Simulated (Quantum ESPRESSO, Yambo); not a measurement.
# CdS (Greenockite): Bethe-Salpeter spectra with Yambo, part 4 of 4

Aim: follow the lowest exciton of CdS (Greenockite) as the mesh is refined.

Quantum ESPRESSO 7.5 and Yambo 5.3.0; PBE and many-body steps on it, plane waves. Known limits of the many-body steps: not at the basis limit; no spin-orbit coupling; coarse k mesh; bindings not settled in the k mesh.

So far. Step 16 (Triplet (no exchange term)): The lowest triplet lies at 1.940 eV; without spin-orbit coupling triplets are dark, so no spectrum is read. Step 17 (Empty states on the mesh, 12×12×8 mesh, 49 bands): On this mesh the gap is 1.219 eV.

**19. k mesh (12×12×8)**

This step: Bethe-Salpeter equation on PBE with a scissors shift, plane waves, norm-conserving pseudopotentials.

bse12.in reads:

```
optics
bss
bse
em1s
dipoles
rim_cut
RandQpts= 1000000
RandGvec= 1 RL
Chimod= "HARTREE"
BSKmod= "SEX"
BSEmod= "resonant"
BSSmod= "d"
BSENGexx= 20 Ry
BSENGBlk= 4 Ry
% BSEQptR
 1 | 1 |
%
% BSEBands
 24 | 27 |
%
% BEnRange
 0 | 4 | eV
%
% BDmRange
 0.1 | 0.1 | eV
%
BEnSteps= 81
% BLongDir
 1 | 0 | 0 |
%
% BndsRnXs
 9 | 49 |
%
NGsBlkXs= 4 Ry
% LongDrXs
 1 | 1 | 1 |
%
% KfnQP_E
 0.9 | 1.0 | 1.0 |
%
WRbsWF
FFTGvecs= 42 Ry
```

Run with:

```console
OMP_NUM_THREADS=1 mpirun -n 8 yambo -F bse12.in -J bse12 -C bse12 > bse12.log
```

The log of the run:

```text
 Yambo, version 5.3.0

 [02] CORE Variables Setup
 =========================

  [... cell, symmetries and grids as in the set-up ...]

  [02.05] Energies & Occupations
  ==============================

  [X] === General ===
  [X] Electronic Temperature                        :  0.000000  0.000000 [eV K]
  [X] Bosonic    Temperature                        :  0.000000  0.000000 [eV K]
  [X] Finite Temperature mode                       : no
  [X] El. density                                   :  0.52251E+24 [cm-3]
[...]
==========================================================

   [BSE] Exchange components :  1039
   [BSE] Correlation components :   111   573

    [08.01.05.01] Screened interaction header I/O
    =============================================

    [08.01.05.02] Main kernel loop
    ==============================

    [08.01.05.03] Wave-Function Phases
    ==================================

    [BSE] WF phases found       :  92.35051 [o/o]

   [08.01.06] BSE solver(s) @q1
   ============================

   [SLK-Digonalization]  Pools        :  2
   [SLK-Digonalization]  BLACS grid   :  2  2

   [08.01.07] Diago Solver @q1
   ===========================

 [11] Game Over & Game summary
```

This step gave:

* transitions in the window: 3456
* direct gap of the transition levels: 2.119 eV
* lowest state: 1.983 eV
* first strong exciton (over a fiftieth of the strongest listed): 1.983 eV
* binding of the lowest state below the direct gap: 0.1356 eV
* Coulomb term of one mesh cell: 0.1506 eV

The binding is 0.90 times the screened Coulomb term of one mesh cell (0.15 eV), so it is not shown settled.

The lowest state lies at 1.983 eV, 0.136 eV under the direct gap.

The window of bands is narrower than in the first exciton run, so this row is not like for like with it.

The program warns that the window of bands cuts a degenerate level, which breaks the symmetry of states and spectrum.

**20. Triplet (no exchange term)**

bse13.in, as its differences from bse12.in of step 19:

```diff
@@ -12,3 +12,3 @@
 BSSmod= "d"
-BSENGexx= 20 Ry
+BSENGexx= 1 RL
 BSENGBlk= 4 Ry
```

Run with:

```console
OMP_NUM_THREADS=1 mpirun -n 8 yambo -F bse13.in -J bse13,bse12_W -C bse13 > bse13.log
```

The log of the run:

```text
 Yambo, version 5.3.0

 [02] CORE Variables Setup
 =========================

  [... cell, symmetries and grids as in the set-up ...]

  [02.05] Energies & Occupations
  ==============================

  [X] === General ===
  [X] Electronic Temperature                        :  0.000000  0.000000 [eV K]
  [X] Bosonic    Temperature                        :  0.000000  0.000000 [eV K]
  [X] Finite Temperature mode                       : no
  [X] El. density                                   :  0.52251E+24 [cm-3]
[...]
=========================================

  [WARNING] [r,Vnl^pseudo] included in position and velocity dipoles.

  [WARNING] In case H contains other non local terms, these are neglected

 [07] Static Dielectric Matrix
 =============================

    [08.01.05.02] Main kernel loop
    ==============================

    [08.01.05.03] Wave-Function Phases
    ==================================

    [BSE] WF phases found       :  92.35051 [o/o]

   [08.01.06] BSE solver(s) @q1
   ============================

   [SLK-Digonalization]  Pools        :  2
   [SLK-Digonalization]  BLACS grid   :  2  2

   [08.01.07] Diago Solver @q1
   ===========================

 [11] Game Over & Game summary
```

The lowest triplet lies at 1.982 eV; without spin-orbit coupling triplets are dark, so no spectrum is read.

The program warns that the window of bands cuts a degenerate level, which breaks the symmetry of states and spectrum.

**21. Spectrum in a wider window**

bse14.in reads:

```
optics
bss
bse
em1s
dipoles
rim_cut
RandQpts= 1000000
RandGvec= 1 RL
Chimod= "HARTREE"
BSKmod= "SEX"
BSEmod= "resonant"
BSSmod= "h"
BSENGexx= 20 Ry
BSENGBlk= 4 Ry
% BSEQptR
 1 | 1 |
%
% BSEBands
 21 | 29 |
%
% BEnRange
 0 | 7 | eV
%
% BDmRange
 0.1 | 0.1 | eV
%
BEnSteps= 141
% BLongDir
 1 | 0 | 0 |
%
% BndsRnXs
 9 | 49 |
%
NGsBlkXs= 4 Ry
% LongDrXs
 1 | 1 | 1 |
%
% KfnQP_E
 0.9 | 1.0 | 1.0 |
%
BSHayTrs= -0.02
FFTGvecs= 42 Ry
```

Run with:

```console
OMP_NUM_THREADS=1 mpirun -n 8 yambo -F bse14.in -J bse14,bse12_W -C bse14 > bse14.log
```

The log of the run:

```text
 Yambo, version 5.3.0

 [02] CORE Variables Setup
 =========================

  [... cell, symmetries and grids as in the set-up ...]

  [02.05] Energies & Occupations
  ==============================

  [X] === General ===
  [X] Electronic Temperature                        :  0.000000  0.000000 [eV K]
  [X] Bosonic    Temperature                        :  0.000000  0.000000 [eV K]
  [X] Finite Temperature mode                       : no
  [X] El. density                                   :  0.52251E+24 [cm-3]
[...]
============================

   [08.01.07] Haydock Solver in the optics basis @q1 using the hermitian scheme
   ============================================================================

   Accuracy (requested)      : -0.020000 [o/o]

   [WARNING] [EPS_extend] Possible inaccuracy in the EPS prolungation

   [WARNING] [EPS_extend] Possible inaccuracy in the EPS prolungation

   [WARNING] [EPS_extend] Possible inaccuracy in the EPS prolungation

[...]
[WARNING] [EPS_extend] Possible inaccuracy in the EPS prolungation

   [WARNING] [EPS_extend] Possible inaccuracy in the EPS prolungation
   Iterations                :  103

 [11] Game Over & Game summary
```

Numbers from this step:

```
transitions in the window           : 20736
direct gap of the transition levels : 2.119 eV
```

The program warns that the window of bands cuts a degenerate level, which breaks the symmetry of states and spectrum.

**22. The runs together**

```csv
run,mesh,transitions,broadening (eV),direct gap (eV),lowest state (eV),binding (eV),mesh cell's term (eV),tallest peak (eV),height
excitons,3×3×2,432,0.1,2.119,1.879,0.240,0.283,1.90,46.5
triplet (no exchange term),3×3×2,432,0.1,2.119,1.841,0.277,0.283,-,-
k mesh (6×6×4),6×6×4,3456,0.1,2.119,1.876,0.242,0.275,3.75,10.5
triplet (no exchange term),6×6×4,3456,0.1,2.119,1.870,0.249,0.275,-,-
k mesh (9×9×6),9×9×6,2916,0.1,2.119,1.942,0.177,0.198,3.80,4.18
triplet (no exchange term),9×9×6,2916,0.1,2.119,1.940,0.179,0.198,-,-
k mesh (12×12×8),12×12×8,3456,0.1,2.119,1.983,0.136,0.151,3.85,3.34
triplet (no exchange term),12×12×8,3456,0.1,2.119,1.982,0.137,0.151,-,-
spectrum in a wider window,12×12×8,20736,0.1,2.119,-,-,-,4.60,7.95
```

**23. Results**

| Property | Result |
| --- | --- |
| excitons | lowest state 1.879 eV (not settled in the k mesh) |
| triplet (no exchange term) | lowest state 1.841 eV (not settled in the k mesh) |
| k mesh (6×6×4) | lowest state 1.876 eV (not settled in the k mesh) |
| triplet (no exchange term) | lowest state 1.870 eV (not settled in the k mesh) |
| k mesh (9×9×6) | lowest state 1.942 eV (not settled in the k mesh) |
| triplet (no exchange term) | lowest state 1.940 eV (not settled in the k mesh) |
| k mesh (12×12×8) | lowest state 1.983 eV (not settled in the k mesh) |
| triplet (no exchange term) | lowest state 1.982 eV (not settled in the k mesh) |
| spectrum in a wider window | tallest peak 4.6 eV |

**Reading.** On the 3×3×2 mesh the lowest exciton lies at 1.879 eV, 0.240 eV below the direct gap; one cell of the mesh carries a screened Coulomb term of 0.28 eV by a cubic estimate, rough for this lattice, so this binding is not shown settled. Triplet (no exchange term), against «excitons (3×3×2)»: the lowest state moves by −0.038 eV (keys changed: BSENGexx). Triplets are dark. k mesh (6×6×4), against «excitons (3×3×2)»: the lowest state stays within 0.01 eV. Triplet (no exchange term), against «k mesh (6×6×4)»: the lowest state moves by −0.007 eV (keys changed: BSENGexx). Triplets are dark. k mesh (9×9×6), against «k mesh (6×6×4)»: the lowest state moves by +0.065 eV (keys changed: BSEBands, the mesh and the band window). Triplet (no exchange term), against «k mesh (9×9×6)»: the lowest state stays within 0.01 eV (keys changed: BSENGexx). Triplets are dark. k mesh (12×12×8), against «k mesh (9×9×6)»: the lowest state moves by +0.041 eV (keys changed: BSEBands, the mesh and the band window). Triplet (no exchange term), against «k mesh (12×12×8)»: the lowest state stays within 0.01 eV (keys changed: BSENGexx). Triplets are dark. Spectrum in a wider window, against «k mesh (12×12×8)»: the tallest peak goes from 3.85 eV to 4.60 eV (keys changed: BSEBands, BSSmod, BEnSteps, BEnRange, BSHayTrs and the band window). A rigid shift treats all transitions alike. In the G0W0 table the openings from the upper filled bands to the empty bands at the same k run from +0.90 to +1.04 eV (median +0.97), where the shift is +0.90 eV, so peaks stand off by such differences. Lines within a few meV of each other can be one level split by numerical noise, or distinct levels. Screening is static and electronic alone, and only transitions inside the band window count. The 3×3×2 mesh is coarse for this cell, which bears on the long-range parts of exchange and screening. The many-body steps are scalar-relativistic: spin-orbit coupling is not in them.

[Paths, hosts, dates, memory and timing lines, banners, echoed tables and standing remarks are left out of the program output.]

[Logs are printed without paths, hosts, clocks, repeated set-up lines and the standing remarks that a program may print on its own settings, such as how far it seeks lower states.]

[Runs of the session that timed out or met a known fault of the program may be left out.]

[Hosts, paths, dates, database ids (printed as entryN), source tags and the programs' standing remarks are cut or masked in the printed files.]
